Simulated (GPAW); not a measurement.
# Si2Ni: what the settings do to the optical spectrum

Settings are changed, step by step, from a base run on Si2Ni.

Program: GPAW 26.7.0. Level of theory: DFT, LDA, plane-wave PAW (GPAW data sets), scalar-relativistic, RPA, optical limit. Results are calculated unless marked as measured.

**1. Set-up**

Symmetry: Fm-3m, No. 225, cubic system. Conventional cell: a = 5.406 Å, b = 5.406 Å, c = 5.406 Å, α = 90.00°, β = 90.00°, γ = 90.00°. Nearest to Ni lie 8 Si at 2.34 Å. Nearest to Si lie 4 Ni at 2.34 Å. Farther neighbours are not listed.

**2. Ground state**

First the ground state: is it a metal or has it a gap?

This step: DFT, LDA, plane-wave PAW (GPAW data sets), scalar-relativistic, ground state (GPAW 26.7.0).

File gs.py:

```python
from ase import Atoms
from ase.dft.bandgap import bandgap
from gpaw import GPAW, PW, FermiDirac

atoms = Atoms(['Ni', 'Si', 'Si'],
              cell=[[0.000000000000, 2.703000000000, 2.703000000000],
                    [2.703000000000, 0.000000000000, 2.703000000000],
                    [2.703000000000, 2.703000000000, 0.000000000000]],
              scaled_positions=[[0.000000000000, 0.000000000000, 0.000000000000],
                                [0.750000000000, 0.750000000000, 0.750000000000],
                                [0.250000000000, 0.250000000000, 0.250000000000]],
              pbc=[True, True, True])
atoms.set_initial_magnetic_moments([1.0, 0.0, 0.0])
atoms.calc = GPAW(mode=PW(500), xc='LDA', kpts={'size': (7, 7, 7), 'gamma': True},
                  occupations=FermiDirac(0.05), maxiter=150, txt='gs.txt')
print('energy (eV)', atoms.get_potential_energy())
print('Fermi level (eV)', atoms.calc.get_fermi_level())
print('valence electrons', atoms.calc.get_number_of_electrons())
print('gap (eV)', bandgap(atoms.calc, output=None)[0])
print('direct gap (eV)', bandgap(atoms.calc, direct=True, output=None)[0])
print('moments', atoms.get_magnetic_moments().round(3).tolist())
atoms.calc.write('gs.gpw')
```

Launch:

```
$ OMP_NUM_THREADS=1 python gs.py
```

Numbers of over 12 decimals in the logs are rounded to 6 here.

The log of the run:

```text
__  _  _
 | _ |_)|_||  |
 |__||  | ||/\| - 26.7.0

Versions:
  Python: 3.12.14
  ASE:    3.29.0
  Numpy:  2.5.5
  Scipy:  1.18.1
  Libxc:  7.0.0

Input parameters:
  mode=PW(ecut=500.0),
  kpts=MonkhorstPack(size=(7, 7, 7), gamma=True),
  maxiter=150,
  occupations=Occupations(name='fermi-dirac', width=0.05, fixmagmom=False),
  xc=XC(name='LDA')

Diagonalizing LCAO Hamiltonian
Converting LCAO to pw mode

[...]
|          3 |        -4.420 |     1.000 |        -4.420 |     1.000 |
[...]
|         17 |        14.107 |     0.000 |        14.107 |     0.000 |
|         18 |        14.107 |     0.000 |        14.107 |     0.000 |

No gap
No difference between direct/indirect transitions

--- standard output ---
energy (eV) -21.715830
Fermi level (eV) 9.399412
valence electrons 24.0
gap (eV) 0.0
direct gap (eV) 0.0
moments [-0.0, 0.0, 0.0]
[key lines of the parts left out:]
Converged in 10 steps
Free energy:     -21.719310
dipole moment: (-11.253897, -11.253897, -11.253897)  # |e|*Ang
```

The job ended after 11 s (1 thread of Arm Neoverse V2, shared host; peak memory 0.15 GiB).

Numbers from this step:

| Quantity | Value |
| --- | --- |
| energy | -21.72 eV |
| Fermi energy | 9.399 eV |
| electrons | 24 |

There are states at the Fermi level within the smearing, so the occupations stay smeared and the carriers get a Drude term.

**3. Bands for the response**

At the fixed density, many empty bands are solved on the mesh of the response, since the spectrum sums over them.

This step: DFT, LDA, plane-wave PAW (GPAW data sets), scalar-relativistic, bands at fixed density (GPAW 26.7.0).

File nscf.py:

```python
from ase.dft.bandgap import bandgap
from gpaw import GPAW, FermiDirac

calc = GPAW('gs.gpw').fixed_density(kpts={'size': (16, 16, 16), 'gamma': True}, nbands=39, convergence={'bands': 33},
                                    occupations=FermiDirac(0.05), txt='nscf.txt')
print('gap (eV)', bandgap(calc, output=None)[0])
print('direct gap (eV)', bandgap(calc, direct=True, output=None)[0])
print('top band over the Fermi level (eV)', min(calc.get_eigenvalues(kpt=k)[32] for k in range(len(calc.get_ibz_k_points()))) - calc.get_fermi_level())
calc.write('full.gpw', mode='all')
```

Launch:

```
$ OMP_NUM_THREADS=1 python nscf.py
```

The log of the run:

```text
Diagonalizing LCAO Hamiltonian
Converting LCAO to pw mode
convergence criteria:
- Maximum integral of absolute [eigenst]ate change: 4e-08 eV^2 / valence electron
maximum number of iterations: 150

SCF iterations
|iter     |      energy | eigst |  dens |  magmom |
|iter:   1||             | +3.08 |       |  +0.0002|
|iter:   2||             | +1.62 |       |  +0.0002|
|iter:   3||             | +0.77 |       |  +0.0002|
[...]
|iter:  15||             | -6.40 |       |  +0.0002|
|iter:  16||             | -6.98 |       |  +0.0002|
|iter:  17||             | -7.49c|       |  +0.0002|
SCF steps: 17
  __  _  _
 | _ |_)|_||  |
 |__||  | ||/\| - 26.7.0

Versions:
  Python: 3.12.14
  ASE:    3.29.0
  Numpy:  2.5.5
  Scipy:  1.18.1
  Libxc:  7.0.0

Input parameters:
  mode=PW(ecut=500.0),
  convergence={'bands': 33},
  gpts=array([20, 20, 20]),
  kpts=MonkhorstPack(size=(16, 16, 16), gamma=True),
  maxiter=150,
  nbands=39,
  occupations=Occupations(name='fermi-dirac', width=0.05, fixmagmom=False),
  parallel={},
  xc=XC(name='LDA')

--- standard output ---
gap (eV) 0.0
direct gap (eV) 0.0
top band over the Fermi level (eV) 24.670587
```

It took 3.6 min on 1 thread; peak memory 0.38 GiB.

**4. Dielectric function, RPA**

Transitions between filled and empty bands, summed over the zone, give the optical response, so mesh, band count and broadening shape it.

The induced potential is part of this response.

This step: DFT, LDA, plane-wave PAW (GPAW data sets), scalar-relativistic, RPA, optical limit (GPAW 26.7.0).

File df.py:

```python
from gpaw.response.df import DielectricFunction

df = DielectricFunction('full.gpw', frequencies={'type': 'nonlinear', 'domega0': 0.03, 'omega2': 8},
                        ecut=50,
                        eta=0.2,
                        nbands=33,
                        rate=0.1,
                        txt='df.txt')
for direction in ['x']:
    df.get_dielectric_function(xc='RPA', direction=direction, filename=f'df_{direction}.csv')
```

Launch:

```
$ OMP_NUM_THREADS=1 python df.py
```

The log of the run:

```text
Using integrator: PointIntegrator
NonLinearFrequencyDescriptor(from 0.000 to 94.979 eV, 536 points)
Nonperiodic BCs:  [False False False]
Using integrator: PointIntegrator
NonLinearFrequencyDescriptor(from 0.000 to 94.979 eV, 536 points)
Nonperiodic BCs:  [False False False]
Using integrator: PointIntegrator

Calculating chi0 body with:
    Ground state adapter containing:
    Number of spins: 2
    Number of kpoints: 4096
    Number of irreducible kpoints: 145
    Number of completely occupied states: 9
    Number of partially occupied states: 13

[...]
Integral kind: spectral function wings

Calculating drude chi0 with:
    Number of frequency points:536
    Plasma frequency decay rate: 0.1 eV

    Ground state adapter containing:
    Number of spins: 2
    Number of kpoints: 4096
    Number of irreducible kpoints: 145
    Number of completely occupied states: 9
    Number of partially occupied states: 13

Symmetries of q_c:
    Direct symmetries (Uq -> q): 48
    Indirect symmetries (TUq -> q): 0
In total 48 allowed symmetries.

145 groups of equivalent kpoints. 96.4599609375% reduction.

Integral kind: intraband
Plasma frequency:
[[5.97+0.j 0.  -0.j 0.  +0.j]
 [0.  +0.j 5.97+0.j 0.  -0.j]
 [0.  +0.j 0.  -0.j 5.97+0.j]]
```

Elapsed: 26 s, on 1 thread; peak memory 0.26 GiB.

Read-outs, printed or worked out from the files:

| Quantity | Value |
| --- | --- |
| main peak of the optical conductivity above 1 eV, first axis | 2.787 eV |

Im ε, E ∥ x against photon energy; read off at these points:

photon energy (eV), Im ε, E ∥ x and a bar:
```
     0.50         91 ##############################
     1.00         26 ########
     1.50         14 #####
     2.00         17 #####
     2.50         22 #######
     2.74         25 ########
     3.00         21 #######
     3.50         14 #####
     4.00         11 ####
     4.50         12 ####
     5.00         12 ####
     5.50         11 ###
     6.00         10 ###
     6.50          8 ###
     7.00          6 ##
     7.50          5 #
     8.00          4 #
     8.50          3 #
     9.00          3 #
     9.50          2 #
    10.00          2 #
    10.50          2 
    11.00          1 
    11.50          1 
    12.00          1 
    12.50          1 
    13.00          1 
    13.50          1 
    14.00          1 
    14.50          1 
    15.00          0 
    15.50          0 
    16.00          0 
    16.50          0 
    17.00          0 
    17.50          0 
    18.00          0 
    18.50          0 
    19.00          0 
    19.50          0
```

The Im ε, E ∥ x has a distinct peak at 2.74 eV. 

**5. Local-field cutoff, 130 eV**

Local fields come from the short-wavelength part of the response; the cutoff sets how many plane waves describe it.

df.py: that of step 4 with these lines changed.

```diff
@@ -3,3 +3,3 @@
 df = DielectricFunction('full.gpw', frequencies={'type': 'nonlinear', 'domega0': 0.03, 'omega2': 8},
-                        ecut=50,
+                        ecut=130,
                         eta=0.2,
```

Launch:

```
$ OMP_NUM_THREADS=1 python df.py
```

The log of the run:

```text
Using integrator: PointIntegrator
NonLinearFrequencyDescriptor(from 0.000 to 94.979 eV, 536 points)
Nonperiodic BCs:  [False False False]
Using integrator: PointIntegrator
NonLinearFrequencyDescriptor(from 0.000 to 94.979 eV, 536 points)
Nonperiodic BCs:  [False False False]
Using integrator: PointIntegrator

Calculating chi0 body with:
    Ground state adapter containing:
    Number of spins: 2
    Number of kpoints: 4096
    Number of irreducible kpoints: 145
    Number of completely occupied states: 9
    Number of partially occupied states: 13

[...]
Integral kind: spectral function wings

Calculating drude chi0 with:
    Number of frequency points:536
    Plasma frequency decay rate: 0.1 eV

    Ground state adapter containing:
    Number of spins: 2
    Number of kpoints: 4096
    Number of irreducible kpoints: 145
    Number of completely occupied states: 9
    Number of partially occupied states: 13

Symmetries of q_c:
    Direct symmetries (Uq -> q): 48
    Indirect symmetries (TUq -> q): 0
In total 48 allowed symmetries.

145 groups of equivalent kpoints. 96.4599609375% reduction.

Integral kind: intraband
Plasma frequency:
[[5.97+0.j 0.  -0.j 0.  +0.j]
 [0.  +0.j 5.97+0.j 0.  -0.j]
 [0.  +0.j 0.  -0.j 5.97+0.j]]
```

Run time: 36 s. Hardware: 1 thread; peak memory 0.7 GiB.

Numbers from this step:

* main peak of the optical conductivity above 1 eV, first axis: 2.793 eV

The runs together. The Im ε by photon energy; read off at these points:

| photon energy (eV) | base run | local-field cutoff, 130 eV |
| --- | --- | --- |
| 0.50 | 91.0 | 91.0 |
| 1.00 | 25.7 | 25.7 |
| 1.50 | 14.2 | 14.1 |
| 2.00 | 16.7 | 16.6 |
| 2.50 | 22.3 | 21.9 |
| 2.74 | 25.1 | 24.7 |
| 3.00 | 20.9 | 20.7 |
| 3.50 | 13.9 | 13.8 |
| 4.00 | 11.5 | 11.4 |
| 4.50 | 12.4 | 12.3 |
| 5.00 | 12.5 | 12.4 |
| 5.50 | 10.7 | 10.7 |
| 6.00 | 10.3 | 10.3 |
| 6.50 | 7.89 | 7.92 |
| 7.00 | 6.01 | 6.03 |
| 7.50 | 4.71 | 4.72 |
| 8.00 | 4.02 | 4.03 |
| 8.50 | 3.36 | 3.37 |
| 9.00 | 2.65 | 2.66 |
| 9.50 | 2.27 | 2.28 |
| 10.00 | 1.92 | 1.92 |
| 10.50 | 1.57 | 1.58 |
| 11.00 | 1.48 | 1.49 |
| 11.50 | 1.20 | 1.21 |
| 12.00 | 1.09 | 1.10 |
| 12.50 | 0.944 | 0.953 |
| 13.00 | 0.832 | 0.840 |
| 13.50 | 0.653 | 0.657 |
| 14.00 | 0.592 | 0.595 |
| 14.50 | 0.543 | 0.547 |
| 15.00 | 0.485 | 0.488 |
| 15.50 | 0.437 | 0.440 |
| 16.00 | 0.411 | 0.413 |
| 16.50 | 0.402 | 0.404 |
| 17.00 | 0.351 | 0.352 |
| 17.50 | 0.316 | 0.317 |
| 18.00 | 0.276 | 0.277 |
| 18.50 | 0.282 | 0.283 |
| 19.00 | 0.263 | 0.264 |
| 19.50 | 0.244 | 0.245 |

The conductivity's main peak above 1 eV stays at 2.79 eV, at about the same cost with the bands' step included (this step alone took 36 s, against 26 s).

The Im ε (base run) has a distinct peak at 2.74 eV. 

**6. Broadening, 0.02 eV**

Only the lines' width or shape changes, not the transitions.

df.py: that of step 5 with these lines changed.

```diff
@@ -3,4 +3,4 @@
 df = DielectricFunction('full.gpw', frequencies={'type': 'nonlinear', 'domega0': 0.03, 'omega2': 8},
-                        ecut=130,
-                        eta=0.2,
+                        ecut=50,
+                        eta=0.02,
                         nbands=33,
```

Launch:

```
$ OMP_NUM_THREADS=1 python df.py
```

The log of the run:

```text
Using integrator: PointIntegrator
NonLinearFrequencyDescriptor(from 0.000 to 94.979 eV, 536 points)
Nonperiodic BCs:  [False False False]
Using integrator: PointIntegrator
NonLinearFrequencyDescriptor(from 0.000 to 94.979 eV, 536 points)
Nonperiodic BCs:  [False False False]
Using integrator: PointIntegrator

Calculating chi0 body with:
    Ground state adapter containing:
    Number of spins: 2
    Number of kpoints: 4096
    Number of irreducible kpoints: 145
    Number of completely occupied states: 9
    Number of partially occupied states: 13

[...]
Integral kind: spectral function wings

Calculating drude chi0 with:
    Number of frequency points:536
    Plasma frequency decay rate: 0.1 eV

    Ground state adapter containing:
    Number of spins: 2
    Number of kpoints: 4096
    Number of irreducible kpoints: 145
    Number of completely occupied states: 9
    Number of partially occupied states: 13

Symmetries of q_c:
    Direct symmetries (Uq -> q): 48
    Indirect symmetries (TUq -> q): 0
In total 48 allowed symmetries.

145 groups of equivalent kpoints. 96.4599609375% reduction.

Integral kind: intraband
Plasma frequency:
[[5.97+0.j 0.  -0.j 0.  +0.j]
 [0.  +0.j 5.97+0.j 0.  -0.j]
 [0.  +0.j 0.  -0.j 5.97+0.j]]
```

Wall time 27 s (1 thread); peak memory 0.26 GiB.

The sum runs over mesh points 0.13 Å⁻¹ apart with no interpolation, so peaks are partly noise of the mesh, and the Drude plasma energy, a sum over the Fermi surface, isn't converged.

The Im ε has structure finer than the step of the table below, so its rows give means over 1 eV, whole bins alone (the curve runs from 0.305 to 19.9 eV). Peaks (eV: height): base run 2.7: 25.1; broadening, 0.02 eV 0.5: 111, 0.9: 36.8, 2.4: 31.4, 2.7: 38.6.

The runs together. Table of Im ε by photon energy; means over each step:

| photon energy (eV) | base run | broadening, 0.02 eV |
| --- | --- | --- |
| 1 | 31.2 | 29.6 |
| 2 | 17.2 | 17.1 |
| 3 | 20.2 | 22.8 |
| 4 | 12.1 | 11.6 |
| 5 | 12.0 | 12.6 |
| 6 | 9.95 | 10.7 |
| 7 | 6.08 | 5.95 |
| 8 | 3.99 | 3.77 |
| 9 | 2.73 | 2.62 |
| 10 | 1.91 | 1.79 |
| 11 | 1.42 | 1.32 |
| 12 | 1.08 | 1.02 |
| 13 | 0.812 | 0.760 |
| 14 | 0.591 | 0.532 |
| 15 | 0.486 | 0.445 |
| 16 | 0.416 | 0.389 |
| 17 | 0.353 | 0.329 |
| 18 | 0.284 | 0.255 |
| 19 | 0.263 | 0.249 |

**7. Coarser mesh, 8×8×8**

The spectrum is a sum over the zone, so the mesh is the first thing to converge.

This step: DFT, LDA, plane-wave PAW (GPAW data sets), scalar-relativistic, bands at fixed density (GPAW 26.7.0).

nscf.py: that of step 3 with these lines changed.

```diff
@@ -3,3 +3,3 @@
 
-calc = GPAW('gs.gpw').fixed_density(kpts={'size': (16, 16, 16), 'gamma': True}, nbands=39, convergence={'bands': 33},
+calc = GPAW('gs.gpw').fixed_density(kpts={'size': (8, 8, 8), 'gamma': True}, nbands=39, convergence={'bands': 33},
                                     occupations=FermiDirac(0.05), txt='nscf.txt')
```

Launch:

```
$ OMP_NUM_THREADS=1 python nscf.py
```

The log of the run:

```text
Diagonalizing LCAO Hamiltonian
Converting LCAO to pw mode
convergence criteria:
- Maximum integral of absolute [eigenst]ate change: 4e-08 eV^2 / valence electron
maximum number of iterations: 150

SCF iterations
|iter     |      energy | eigst |  dens |  magmom |
|iter:   1||             | +3.07 |       |  +0.0002|
|iter:   2||             | +1.61 |       |  +0.0002|
|iter:   3||             | +0.82 |       |  +0.0002|
[...]
|iter:  15||             | -6.38 |       |  +0.0002|
|iter:  16||             | -6.94 |       |  +0.0002|
|iter:  17||             | -7.44c|       |  +0.0002|
SCF steps: 17
  __  _  _
 | _ |_)|_||  |
 |__||  | ||/\| - 26.7.0

Versions:
  Python: 3.12.14
  ASE:    3.29.0
  Numpy:  2.5.5
  Scipy:  1.18.1
  Libxc:  7.0.0

Input parameters:
  mode=PW(ecut=500.0),
  convergence={'bands': 33},
  gpts=array([20, 20, 20]),
  kpts=MonkhorstPack(size=(8, 8, 8), gamma=True),
  maxiter=150,
  nbands=39,
  occupations=Occupations(name='fermi-dirac', width=0.05, fixmagmom=False),
  parallel={},
  xc=XC(name='LDA')

--- standard output ---
gap (eV) 0.0
direct gap (eV) 0.0
top band over the Fermi level (eV) 24.928125
```

The job ended after 44 s (1 thread; peak memory 0.2 GiB).

**8. Dielectric function on the coarser mesh, 8×8×8**

A change of the response mesh tests the sum over the zone.

This step: DFT, LDA, plane-wave PAW (GPAW data sets), scalar-relativistic, RPA, optical limit (GPAW 26.7.0).

df.py: that of step 6 with these lines changed.

```diff
@@ -4,3 +4,3 @@
                         ecut=50,
-                        eta=0.02,
+                        eta=0.2,
                         nbands=33,
```

Launch:

```
$ OMP_NUM_THREADS=1 python df.py
```

The log of the run:

```text
Using integrator: PointIntegrator
NonLinearFrequencyDescriptor(from 0.000 to 94.979 eV, 536 points)
Nonperiodic BCs:  [False False False]
Using integrator: PointIntegrator
NonLinearFrequencyDescriptor(from 0.000 to 94.979 eV, 536 points)
Nonperiodic BCs:  [False False False]
Using integrator: PointIntegrator

Calculating chi0 body with:
    Ground state adapter containing:
    Number of spins: 2
    Number of kpoints: 512
    Number of irreducible kpoints: 29
    Number of completely occupied states: 9
    Number of partially occupied states: 13

[...]
Integral kind: spectral function wings

Calculating drude chi0 with:
    Number of frequency points:536
    Plasma frequency decay rate: 0.1 eV

    Ground state adapter containing:
    Number of spins: 2
    Number of kpoints: 512
    Number of irreducible kpoints: 29
    Number of completely occupied states: 9
    Number of partially occupied states: 13

Symmetries of q_c:
    Direct symmetries (Uq -> q): 48
    Indirect symmetries (TUq -> q): 0
In total 48 allowed symmetries.

29 groups of equivalent kpoints. 94.3359375% reduction.

Integral kind: intraband
Plasma frequency:
[[5.39-0.j 0.  +0.j 0.  +0.j]
 [0.  +0.j 5.39-0.j 0.  -0.j]
 [0.  +0.j 0.  +0.j 5.39-0.j]]
```

It took 6.5 s on 1 thread; peak memory 0.24 GiB.

The sum runs over mesh points 0.25 Å⁻¹ apart with no interpolation, so peaks are partly noise of the mesh, and the Drude plasma energy, a sum over the Fermi surface, isn't converged.

The runs together. Im ε against photon energy; read off at these points:

| photon energy (eV) | base run | dielectric function on the coarser mesh, 8×8×8 |
| --- | --- | --- |
| 0.50 | 91.0 | 54.6 |
| 1.00 | 25.7 | 33.7 |
| 1.50 | 14.2 | 17.2 |
| 2.00 | 16.7 | 18.8 |
| 2.39 | 21.1 | 33.1 |
| 2.50 | 22.3 | 30.4 |
| 2.74 | 25.1 | 24.2 |
| 3.00 | 20.9 | 17.6 |
| 3.50 | 13.9 | 12.7 |
| 4.00 | 11.5 | 12.8 |
| 4.50 | 12.4 | 12.7 |
| 5.00 | 12.5 | 12.7 |
| 5.50 | 10.7 | 10.8 |
| 6.00 | 10.3 | 9.26 |
| 6.50 | 7.89 | 8.71 |
| 7.00 | 6.01 | 6.96 |
| 7.50 | 4.71 | 4.29 |
| 8.00 | 4.02 | 4.10 |
| 8.50 | 3.36 | 3.17 |
| 9.00 | 2.65 | 2.81 |
| 9.50 | 2.27 | 2.23 |
| 10.00 | 1.92 | 1.90 |
| 10.50 | 1.57 | 1.61 |
| 11.00 | 1.48 | 1.49 |
| 11.50 | 1.20 | 1.16 |
| 12.00 | 1.09 | 1.11 |
| 12.50 | 0.944 | 0.980 |
| 13.00 | 0.832 | 0.831 |
| 13.50 | 0.653 | 0.683 |
| 14.00 | 0.592 | 0.560 |
| 14.50 | 0.543 | 0.575 |
| 15.00 | 0.485 | 0.419 |
| 15.50 | 0.437 | 0.454 |
| 16.00 | 0.411 | 0.421 |
| 16.50 | 0.402 | 0.420 |
| 17.00 | 0.351 | 0.373 |
| 17.50 | 0.316 | 0.331 |
| 18.00 | 0.276 | 0.290 |
| 18.50 | 0.282 | 0.246 |
| 19.00 | 0.263 | 0.254 |
| 19.50 | 0.244 | 0.225 |

**9. Results**

| Property | Result |
| --- | --- |
| main peak of the optical conductivity above 1 eV, first axis | 2.79 eV |

In words: The conductivity's main peak above 1 eV changes by under 1 % in “local-field cutoff, 130 eV”. The carriers' damping of 0.1 eV is typed, not computed; it shapes the response at the lowest energies. The magnetic state comes from one start and need not be the lowest. The sum runs over mesh points, so small or evenly spaced maxima can still be ripples of the mesh. In this version of GPAW the matrix elements of the optical limit are incomplete, which can lower ε − 1 by up to a tenth where first-row anions or d states rule, and shift it by more in d metals. GPAW's carrier term has the form −ωp²/(ω + i·rate)², which damps like twice the rate and fails at low energy, so the curves leave the lowest energies out.

[Machine, clock and banner lines and Python warnings are left out of the logs.]

[Logs are printed without paths, hosts, clocks, repeated set-up lines and the standing remarks that a program may print on its own settings, such as how far it seeks lower states.]

[Hosts, paths, dates, database ids (printed as entryN), source tags and the programs' standing remarks are cut or masked in the printed files.]
